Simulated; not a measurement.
# The (100) face of CsCl-type HfRu (slab Hf3Ru2): surface electronic structure, part 2 of 3

How far below the vacuum do the levels of the (100) face of CsCl-type HfRu (slab Hf3Ru2) lie, and where along the normal do they sit? Spin–orbit coupling is left out of the bands unless a step names it.

DFT, LDA, plane-wave PAW, default files, scalar-relativistic (the session's first sound run).

So far, work function, upper face (eV): step 3 (relaxing the atoms) 4.21.

## (4) Layer-resolved bands, DOS and potential

This is the main run. States are solved along the surface zone's path and weighed by where they lie along the normal, since photoemission sees the top layers.

The input, input.yaml:

```yaml
crystal:
  lattice:
    - [3.233, 0.0, 0.0]
    - [0.0, 3.233, 0.0]
    - [0.0, 0.0, 20.466]
  atoms:
    - { symbol: Hf, position: [1.0, 1.0, 0.6492916707] }
    - { symbol: Ru, position: [0.5, 0.5, 0.5800306663] }
    - { symbol: Hf, position: [1.0, 1.0, 0.5] }
    - { symbol: Ru, position: [0.5, 0.5, 0.4199693337] }
    - { symbol: Hf, position: [1.0, 1.0, 0.3507083293] }
kpoints:
  mp_grid: { grid: [12, 12, 1] }
scf:
  occupations: { method: fermi_dirac, width: 0.05 }
  n_extra_bands: 8
hamiltonian:
  xc: lda
  pseudopotentials: { kind: paw }
output:
  forces: true
  write_potential: true
  volumetric_format: []
  efg: { contact_densities: true }
  dos:
    projected: true
    de: 0.05
    e_range: [-30, 12]
    method: { smearing: { sigma: 0.15, scheme: gaussian } }
  eigenstates:
    kpoints:
      - [0.5, 0.5, 0.0]
      - [0.475, 0.475, 0.0]
      - [0.45, 0.45, 0.0]
      - [0.425, 0.425, 0.0]
      - [0.4, 0.4, 0.0]
      - [0.375, 0.375, 0.0]
      # [... 40 more points ...]
      - [0.5, 0.42857143, 0.0]
      - [0.5, 0.46428571, 0.0]
    e_range: [-8.0, 4.0]
    unfold:
      supercell_matrix: [[1, 0, 0], [0, 1, 0], [0, 0, 1]]
      layers:
        axis: 3
        edges: [0.155263, 0.439977, 0.440077, 0.559922, 0.560022, 0.844737]
```

On the command line:

```console
> dft run input.yaml --threads 4 --pin off --max-ram 12288MiB --backend cpu --events-out ev --progress --plain --runs-dir out
```

Numbers of over 12 decimals in the logs are rounded to 6 here.

Log:

```text
[...]
Crystal: 5 atoms, lattice volume = 213.917 Å³
Basis set: ecut = 420 eV, 4221 PW (Γ)
Bands: 63, of which v1, the nominal top of the filled ones, is band 55 counted from 1 (54 counted from 0)
Symmetry: 16 space group operations
[...]
k-points: 28 of 144
[...]
SCF iter   1: F=—  HF=-57947.347512 eV  |F-HF|=—  |Δ(HF+E_count)|=         —  Δρ=1.41e-2  dr2=1.29e0  ethr=1.77e-3  ⟨swp⟩=6.3  Hψ=5975  notcnv=0  defer=1
[...]
SCF iter  10: F=-57947.255263 eV  HF=-57947.255263 eV  |F-HF|=2.72e-8  |Δ(HF+E_count)|=   3.38e-8  Δρ=2.71e-6  dr2=3.62e-8  ethr=9.09e-11  ⟨swp⟩=10.0  Hψ=13595  notcnv=0
SCF 1 converged in 10 iterations: F = -57947.255263 eV  dr2 = 3.62e-8
[...]
SCF converged after 10 iterations
Free energy (F): -57947.255263 eV
[...]
Internal energy: -57947.211078 eV  (E = F + TS)
E sigma→0 (E₀):  -57947.233171 eV
Entropy (-TS):   -0.044184 eV (-8.837 meV/atom)
Fermi energy:    6.967226 eV
[...]
--- Forces (eV/Å), atoms counted from 1 ---
  atom   1  Hf     0.00000000     0.00000000    -0.01536409
  atom   2  Ru     0.00000000     0.00000000    -0.00799842
  atom   3  Hf     0.00000000    -0.00000000     0.00000000
  atom   4  Ru     0.00000000     0.00000000     0.00799842
  atom   5  Hf     0.00000000     0.00000000     0.01536409
  max |Σ_I F_I| component: 1.14e-28 eV/Å
[...]
atom   1  Hf V_zz =   +23.409264   η = 0.0000   by run symmetry: allowed
            electrostatic potential = -14170.642531 V   contact ρ = 7500317.810489 e/Å³
  atom   2  Ru V_zz =    -3.628286   η = 0.0000   by run symmetry: allowed
            electrostatic potential = -6787.449202 V   contact ρ = 716489.388283 e/Å³
  atom   3  Hf V_zz =    -1.863375   η = 0.0000   by run symmetry: allowed
            electrostatic potential = -14171.217497 V   contact ρ = 7500275.712238 e/Å³
  atom   4  Ru V_zz =    -3.628286   η = 0.0000   by run symmetry: allowed
            electrostatic potential = -6787.449202 V   contact ρ = 716489.388283 e/Å³
  atom   5  Hf V_zz =   +23.409264   η = 0.0000   by run symmetry: allowed
            electrostatic potential = -14170.642531 V   contact ρ = 7500317.810489 e/Å³
--- Band table (eV; the first three rows and the last of 28) ---
  k-point 0: bands = [... 51 lower, 5.0856, 5.0856, 5.2797, 5.9063, 6.8012, 6.9410, 7.2336, 8.3421, ... 4 higher]
  k-point 1: bands = [... 51 lower, 5.0196, 5.0516, 5.2919, 6.2468, 6.7347, 6.9332, 7.3044, 8.3692, ... 4 higher]
  k-point 2: bands = [... 51 lower, 4.9946, 5.0868, 5.2300, 6.6068, 6.8208, 6.9594, 7.5890, 8.3248, ... 4 higher]
  k-point 27: bands = [... 51 lower, 5.2609, 6.4077, 6.4077, 6.6860, 6.7177, 7.1357, 7.3363, 9.0058, ... 4 higher]
```

Elapsed: 7.7 s, on 4 threads of Intel Xeon 6975P-C (Granite Rapids), shared host; peak memory 0.97 GiB.

This step gave:

- free energy: -57947.2553 eV
- energy at zero smearing: -57947.2332 eV
- smearing term TS: 0.04418 eV
- Fermi energy: 6.967 eV
- share of occupied states in no projected shell: 0.0058 of the occupied states in the window
- DOS at the Fermi level: 5.490 states/eV/cell
- work function, upper face: 4.186 eV
- work function, lower face: 4.186 eV

A(k,E), total over k along the path and E. Zero: Fermi level.

Values in eV⁻¹, 12 rows by 16 columns, each cell a mean:
```
0.4 2.8 4.8 4.4 4.2 3.9 3.8 3.6 2.6 3.6 4.0 3.0 4.5 4.4 3.5 0.4
2.2 4.3 4.9 4.5 3.1 1.4 1.3 1.3 1.8 1.5 2.1 3.4 2.9 2.6 2.5 2.0
3.5 0.7 0.2 0.3 1.7 3.3 2.6 3.0 3.0 2.4 2.2 1.7 3.0 3.4 2.4 3.9
1.9 1.5 1.1 0.4 0.2 0.5 1.4 1.0 0.4 1.2 1.7 2.4 1.4 1.2 2.3 1.6
3.6 3.4 0.5 1.4 2.7 4.9 6.6 6.4 4.3 2.7 2.7 1.5 1.7 2.9 2.4 3.5
1.3 3.1 5.8 4.7 4.5 2.4 0.4 0.9 3.3 3.9 2.6 2.8 2.4 1.4 2.7 1.3
5.3 5.0 5.7 4.9 1.6 1.2 0.6 1.0 1.2 1.9 3.1 3.6 3.8 4.7 5.1 5.2
2.1 2.3 1.8 3.1 4.5 3.5 3.0 3.3 3.5 2.8 2.9 3.4 3.7 4.0 2.3 2.1
1.5 1.3 1.3 0.7 1.3 1.6 2.6 2.1 1.6 2.3 2.9 2.4 2.0 1.0 1.3 1.5
0.1 0.1 0.1 0.9 0.6 1.2 1.2 1.2 1.0 1.1 0.3 0.1 0.1 0.1 0.1 0.1
0.0 0.0 0.0 0.0 0.9 0.4 0.2 0.2 1.0 0.3 0.0 0.0 0.0 0.0 0.0 0.0
0.0 0.0 0.0 0.0 0.1 1.0 1.2 1.2 0.3 0.0 0.0 0.0 0.0 0.0 0.0 0.0
```
Columns: k along the path (Å⁻¹) from 0 to 3.32; rows upwards: E (eV) from -7.7 to 1.71.

A(k,E), top over k along the path and E. Zero: Fermi level.

Ten even steps from '0' (0.00 eV⁻¹) to '9' (3.71 eV⁻¹), each cell a mean:
```
013344555555454212452244344410
001565210000100134334334655100
014687652100001221123443233310
344101356433332110022234421123
530000001454445543322223433345
410000000011011110110011010124
031010000001110001112310003210
125101111122111120022223332431
442300013359997644331000221134
003642213651013543322222103200
122367664100000034333322222221
776555310000000111344455465667
222347752221112101101211444222
111211356411111111243346432111
110000011345555555432211211011
222111011022222101222222001122
000000101100000121111000000000
000000010121112100000000000000
000000000001110000000000000000
000000000000000000000000000000
000000000010001000000000000000
000000000001110000000000000000
```
Columns: k along the path (Å⁻¹) from 0 to 3.32; rows upwards: E (eV) from -7.7 to 1.71.

A(k,E), middle over k along the path and E. Zero: Fermi level.

Values in eV⁻¹, 12 rows by 16 columns, each cell a mean:
```
0.05 0.37 1.12 1.32 1.67 1.49 1.38 1.36 1.01 0.90 0.96 0.77 1.10 0.85 0.48 0.05
0.57 0.87 0.64 0.31 0.26 0.12 0.11 0.10 0.31 0.43 0.45 0.52 0.40 0.50 0.56 0.53
0.52 0.10 0.03 0.03 0.15 0.41 0.10 0.29 0.41 0.53 0.47 0.29 0.64 0.58 0.33 0.61
0.42 0.36 0.29 0.11 0.04 0.17 0.56 0.35 0.09 0.24 0.51 0.85 0.46 0.35 0.64 0.37
0.95 0.78 0.10 0.39 0.77 1.29 1.73 1.69 1.16 0.62 0.56 0.30 0.38 0.74 0.64 0.92
0.25 0.64 1.27 1.26 1.16 0.65 0.10 0.23 0.79 0.89 0.55 0.58 0.52 0.33 0.50 0.25
1.83 1.70 1.67 1.16 0.32 0.21 0.11 0.17 0.23 0.60 1.02 1.14 1.20 1.20 1.67 1.77
0.71 0.86 0.71 0.83 1.22 0.90 0.59 0.75 0.97 0.53 0.43 0.54 0.71 1.34 0.88 0.71
0.44 0.34 0.46 0.24 0.20 0.47 0.87 0.65 0.37 0.55 1.04 0.97 0.86 0.34 0.32 0.43
0.02 0.02 0.02 0.38 0.19 0.12 0.11 0.11 0.13 0.54 0.13 0.05 0.03 0.02 0.02 0.02
0.01 0.01 0.01 0.02 0.42 0.14 0.03 0.04 0.45 0.11 0.01 0.01 0.01 0.01 0.01 0.01
0.00 0.00 0.00 0.01 0.03 0.44 0.55 0.55 0.12 0.01 0.01 0.01 0.00 0.00 0.00 0.00
```
Columns: k along the path (Å⁻¹) from 0 to 3.32; rows upwards: E (eV) from -7.7 to 1.71.

Peaks of A(k,E) at the labelled points: for each region the eleven nearest the zero at most, each over 6 % of that point's highest, and the highest may be left out; weight and spread sum the levels within three half widths or 0.3 eV, so near peaks share levels. Peaks of the spectral function, the first 40 of 82 rows:

| point | weight on | E (eV) | A (1/eV) | weight near the peak | rms spread of levels (eV) |
| --- | --- | --- | --- | --- | --- |
| M | total | -3.84 | 6.447 | 1 | 0 |
| M | total | -3.28 | 13.58 | 5 | 0.111 |
| M | total | -3.12 | 14.81 | 5 | 0.111 |
| M | total | -3.02 | 8.828 | 5 | 0.111 |
| M | total | -1.72 | 14.43 | 3 | 0.036 |
| M | total | -0.56 | 13.2 | 3 | 0.131 |
| M | total | -0.26 | 12.01 | 4 | 0.148 |
| M | total | 0.16 | 6.805 | 2 | 0.1 |
| M | total | 0.36 | 6.727 | 2 | 0.1 |
| M | top | -3.84 | 2.789 | 0.438 | 0 |
| M | top | -3.28 | 3.791 | 1.686 | 0.111 |
| M | top | -3.12 | 5.126 | 1.686 | 0.111 |
| M | top | -3.02 | 3.698 | 1.686 | 0.111 |
| M | top | -1.72 | 5.327 | 1.097 | 0.036 |
| M | top | -0.56 | 5.079 | 1.219 | 0.135 |
| M | top | -0.26 | 5.415 | 1.674 | 0.147 |
| M | top | 0.16 | 2.741 | 0.74 | 0.1 |
| M | top | 0.36 | 2.291 | 0.74 | 0.1 |
| M | middle | -4.98 | 1.415 | 0.218 | 0 |
| M | middle | -4.52 | 3.707 | 0.583 | 0 |
| M | middle | -3.84 | 0.863 | 0.124 | 0 |
| M | middle | -3.3 | 6.011 | 1.623 | 0.093 |
| M | middle | -3.12 | 4.544 | 1.623 | 0.093 |
| M | middle | -1.72 | 3.773 | 0.805 | 0.037 |
| M | middle | -0.56 | 3.033 | 0.56 | 0.104 |
| M | middle | -0.26 | 1.168 | 0.649 | 0.132 |
| M | middle | 0.16 | 1.318 | 0.519 | 0.096 |
| M | middle | 0.36 | 2.137 | 0.519 | 0.096 |
| Γ | total | -3.8 | 6.516 | 1 | 0 |
| Γ | total | -1.9 | 25.48 | 6 | 0.09 |
| Γ | total | -1.7 | 7.834 | 6 | 0.09 |
| Γ | total | -1.06 | 6.577 | 1 | 0 |
| Γ | total | -0.16 | 7.225 | 2 | 0.07 |
| Γ | total | -0.02 | 7.205 | 3 | 0.18 |
| Γ | total | 0.26 | 6.621 | 2 | 0.146 |
| Γ | total | 1.38 | 13.38 | 3 | 0.072 |
| Γ | total | 1.52 | 7.74 | 3 | 0.072 |
| Γ | top | -3.8 | 2.714 | 0.417 | 0 |
| Γ | top | -1.9 | 8.782 | 2.224 | 0.098 |
| Γ | top | -1.68 | 3.369 | 2.224 | 0.098 |

The DOS has structure finer than the step of the table below, so its rows give means over 2 eV, whole bins alone (the curve runs from -30.0 to 1.43 eV). Peaks (eV: height): total -12.5: 94.4, -11.9: 47.4; Hf 4f -12.5: 94.3, -11.9: 47.3; Ru 4d -3.9: 5.35, -3.2: 6.62; Hf 5d -3.9: 2.47, -3.2: 2.15; Hf 6s -6.9: 0.263, -4.3: 1.06, -1.5: 0.649, -0.2: 0.564.

* holds the states left over by the projection beside any projected weight of its own, shared among the starred shells. Table of DOS by E, zero at the Fermi level; means over each step; 7 of 8 lines; values in states/eV/cell:

```csv
E (eV),total,Hf 4f,Ru 4d,Hf 5d,Hf 6s,Ru 5s,Hf 6p*
-14,0,0,0,0,0,0,0
-12,21.0,21.0,0.0120,0.00404,7.9e-4,0.00120,3.6e-4
-10,0,0,0,0,0,0,0
-8,0.0754,0,4.0e-4,4.5e-4,0.0393,0.0340,9.5e-4
-6,0.939,4.2e-4,0.184,0.140,0.332,0.260,0.0170
-4,6.22,0.00652,3.66,1.69,0.523,0.249,0.0672
-2,5.30,0.00570,3.21,1.50,0.284,0.138,0.0953
0,4.35,0.00184,1.05,2.72,0.308,0.106,0.102
```

This run's widths, added to any smearing of the DOS itself: Gaussian 0.15 eV, Lorentzian 0.1 eV. Table of intensity by binding energy, zero at the Fermi level; values in % of the maximum within 13 eV:

| binding energy (eV) | 21.2 eV | 40.8 eV | 1486.7 eV | 5414.7 eV |
| --- | --- | --- | --- | --- |
| 0 | 33.4 | 23.4 | 0.537 | 2.19 |
| 2 | 66.8 | 65.2 | 1.35 | 3.64 |
| 4 | 76.7 | 70.7 | 1.53 | 4.63 |
| 6 | 1.84 | 1.60 | 0.0858 | 0.459 |
| 8 | 0.226 | 0.231 | 0.0599 | 0.0755 |
| 10 | 0.105 | 0.180 | 0.204 | 0.212 |
| 12 | - | 13.6 | 45.0 | 46.2 |
| 14 | - | 0.205 | 0.354 | 0.358 |
| 16 | - | 0.0596 | 0.0726 | 0.0744 |
| 18 | - | 0.0336 | 0.0307 | 0.0318 |
| 20 | - | 0.0229 | 0.0169 | 0.0178 |
| 22 | - | 0.0170 | 0.0107 | 0.0114 |
| 24 | - | 0.0133 | 0.00740 | 0.00793 |
| 26 | - | 0.0107 | 0.00542 | 0.00585 |
| 28 | - | 0.00886 | 0.00414 | 0.00451 |

Maxima picked by a test of local sharpness, so broad peaks and shoulders can be missing; peaks within 0.45 eV of a curve's cut are left out. Valence peaks, by row:

```
photon energy (eV)  binding energy (eV)  height (% of the maximum within 13 eV)  main shell  its share (%)
              21.2                  3.9                                   84.27       Ru 4d          60.68
              21.2                 3.15                                     100       Ru 4d           68.2
              21.2                 0.15                                   55.59       Hf 5d          78.26
              40.8                12.45                                    52.7       Hf 4f          98.78
              40.8                11.95                                   14.38       Hf 4f          96.89
              40.8                 3.85                                    79.6       Ru 4d          81.14
              40.8                 3.15                                     100       Ru 4d          84.59
              40.8                 0.15                                      38       Hf 5d          60.86
              1487                12.45                                     100       Hf 4f          99.99
              1487                 11.9                                   50.27       Hf 4f          99.98
              5415                12.45                                     100       Hf 4f          99.96
              5415                 11.9                                   51.74       Hf 4f          99.95
              5415                  3.9                                   4.958       Hf 5d           45.8
              5415                 3.15                                   5.046       Ru 4d          52.91
```

From the Fermi level. Planar mean, electrostatic potential against z:

| z (Å) | planar mean, electrostatic potential (eV) |
| --- | --- |
| 0 | 4.19 |
| 1 | 4.19 |
| 2 | 4.18 |
| 3 | 4.18 |
| 4 | 4.11 |
| 5 | 3.58 |
| 6 | 0.179 |
| 7 | -11.0 |
| 8 | -11.5 |
| 9 | -12.3 |
| 10 | -10.7 |
| 11 | -7.10 |
| 12 | -16.9 |
| 13 | -11.2 |
| 14 | -5.32 |
| 15 | 2.70 |
| 16 | 3.98 |
| 17 | 4.16 |
| 18 | 4.18 |
| 19 | 4.19 |
| 20 | 4.19 |

Shapes are the site's partial DOS without matrix elements, which overweights lines from ligand s bands. Intensity against emission energy less the core level's binding energy, zero at the Fermi level; read off at these points; values in % of the unpolarised maximum:

```
emission energy less the core level's binding energy (eV)  Hf L-beta5  Ru L-beta2
                                                    -29.0        1.09       0.242
                                                    -28.0        1.18       0.263
                                                    -27.0        1.28       0.285
                                                    -26.0        1.39       0.311
                                                    -25.0        1.52       0.340
                                                    -24.0        1.67       0.374
                                                    -23.0        1.83       0.412
                                                    -22.0        2.03       0.458
                                                    -21.0        2.26       0.511
                                                    -20.0        2.53       0.574
                                                    -19.0        2.84       0.650
                                                    -18.0        3.23       0.742
                                                    -17.0        3.70       0.856
                                                    -16.0        4.28        1.00
                                                    -15.0        5.01        1.19
                                                    -14.0        5.95        1.45
                                                    -13.0        7.16        1.85
                                                    -12.0        8.75        2.32
                                                    -11.0        10.9        2.80
                                                    -10.0        13.9        3.60
                                                     -9.0        18.5        4.98
                                                     -8.0        25.4        7.45
                                                     -7.0        36.2        12.5
                                                     -6.0        52.4        24.5
                                                     -5.0        72.7        51.2
                                                     -4.0        90.7        84.6
                                                     -3.0        99.5        99.9
                                                     -2.7       100.0        97.7
                                                     -2.0        97.6        80.1
                                                     -1.0        87.0        44.5
                                                      0.0        70.1        23.7
                                                      1.0        50.9        12.6
```

Window up to 1.4 eV. Shell moments, by row:

| element | shell | occupied states an atom | centre of occupied part (eV) | rms width of occupied part (eV) | centre up to the window's top (eV) | rms width up to the window's top (eV) |
| --- | --- | --- | --- | --- | --- | --- |
| Hf | 6s | 0.8875 | -3.74 | 1.964 | -3.065 | 2.423 |
| Hf | 6p* | 0.1517 | -2.511 | 1.67 | -1.367 | 2.136 |
| Hf | 5d | 2.841 | -2.558 | 1.561 | -1.058 | 2.089 |
| Hf | 4f | 14 | -12.26 | 0.3552 | -12.26 | 0.3755 |
| Ru | 5s | 0.7087 | -4.357 | 1.787 | -3.59 | 2.477 |
| Ru | 5p* | 0.1244 | -2.217 | 1.63 | -0.9995 | 2.015 |
| Ru | 4d | 7.343 | -3.063 | 1.144 | -2.514 | 1.72 |

Shapes are the site's partial DOS without matrix elements, which overweights lines from ligand s bands. Emission peaks, by row:

```
      line  energy (eV)  height (%)
Hf L-beta5         -2.7         100
Ru L-beta2        -3.05         100
```

The spectra weight each projected shell by its atomic cross section (Dirac–Hartree–Slater) and angular factor, for unpolarised light with the analyser at 90° from the beam. Broadening, on top of any smearing of the DOS itself: a Gaussian of 0.15 eV and a Lorentzian of 0.1 eV plus 0 times the binding energy (full widths), Fermi edge at 300 K. Each atom is damped by exp[−depth/(λ cos θ)], θ = 60° from the normal, λ from the universal curve. Curves are cut 10 eV under the photon energy, above any shell that the free atom's threshold puts out of reach, or at the lower edge of the window: 11.1 eV at 21.2 eV, 30 eV at 40.8 eV, 30 eV at 1486.7 eV and 30 eV at 5414.7 eV. A star in tables and legends marks shells that hold the states left over by the projection (0.6 % of the filled ones), a stand-in for orbitals that the files don't project on. Dipole terms alone, which is rough above 3 keV; no background, satellites or final-state effects.

Share of each shell in the spectrum's area (%), by photon energy:

| shell | 21.2 eV | 40.8 eV | 1486.7 eV | 5414.7 eV |
| --- | --- | --- | --- | --- |
| Hf 6s | 0.0 | 0.1 | 0.2 | 2.1 |
| Hf 5d | 44.3 | 21.8 | 2.7 | 11.3 |
| Hf 4f | 0.0 | 8.9 | 91.3 | 77.2 |
| Ru 4d | 55.4 | 69.1 | 5.7 | 8.2 |

Regions along c: top from 11.5 to 17.3 Å, middle from 9.0 to 11.5 Å.

States with weight above 0.08 nearest the zero at M of the zone, within the window kept, -7.5 to 1.7 eV (levels that the program groups as degenerate share a row):

| E (eV) | weight, total | weight, top | weight, middle |
| --- | --- | --- | --- |
| -3.29 | 2.00 | 0.54 | 0.92 |
| -3.12 | 2.00 | 0.69 | 0.63 |
| -3.00 | 1.00 | 0.46 | 0.07 |
| -1.78 | 1.00 | 0.35 | 0.30 |
| -1.71 | 2.00 | 0.74 | 0.51 |
| -0.56 | 2.00 | 0.77 | 0.47 |
| -0.28 | 1.00 | 0.45 | 0.09 |
| -0.25 | 1.00 | 0.46 | 0.09 |
| 0.17 | 1.00 | 0.41 | 0.19 |
| 0.37 | 1.00 | 0.33 | 0.33 |

States with weight above 0.08 nearest the zero at Γ of the zone, within the window kept, -7.5 to 1.7 eV (levels that the program groups as degenerate share a row):

```csv
E (eV),"weight, total","weight, top","weight, middle"
-1.98,1.00,0.42,0.15
-1.91,2.00,0.69,0.61
-1.88,2.00,0.66,0.69
-1.69,1.00,0.46,0.09
-1.06,1.00,0.27,0.46
-0.17,1.00,0.48,0.03
-0.03,1.00,0.49,0.01
0.27,1.00,0.47,0.06
1.38,2.00,0.64,0.72
1.53,1.00,0.32,0.37
```

States with weight above 0.08 nearest the zero at X of the zone, within the window kept, -7.5 to 1.7 eV (levels that the program groups as degenerate share a row):

| E (eV) | weight, total | weight, top | weight, middle |
| --- | --- | --- | --- |
| -2.25 | 1.00 | 0.40 | 0.20 |
| -1.65 | 1.00 | 0.41 | 0.17 |
| -1.18 | 1.00 | 0.36 | 0.28 |
| -0.92 | 1.00 | 0.28 | 0.44 |
| -0.16 | 1.00 | 0.43 | 0.13 |
| 0.23 | 1.00 | 0.38 | 0.25 |
| 0.60 | 1.00 | 0.44 | 0.13 |
| 0.89 | 1.00 | 0.46 | 0.07 |
| 1.08 | 1.00 | 0.45 | 0.09 |
| 1.40 | 1.00 | 0.28 | 0.43 |

The largest force component on a free atom is 0.015 eV/Å, so the atoms are at rest for these settings too. At the Fermi level the DOS is 5.49 states/eV a cell, and on the broadened curves Hf 5d holds 58 % of the total there.

(Part 2 of 3 ends here.)

[Logs are printed without paths, hosts, clocks, repeated set-up lines and the standing remarks that a program may print on its own settings, such as how far it seeks lower states.]

[Hosts, paths, dates, database ids (printed as entryN), source tags and the programs' standing remarks are cut or masked in the printed files.]

[Maps of the electrostatic potential energy from the program leave out the sawtooth potential of an applied field or a dipole correction, so their vacuum need not be flat; work functions include it.]
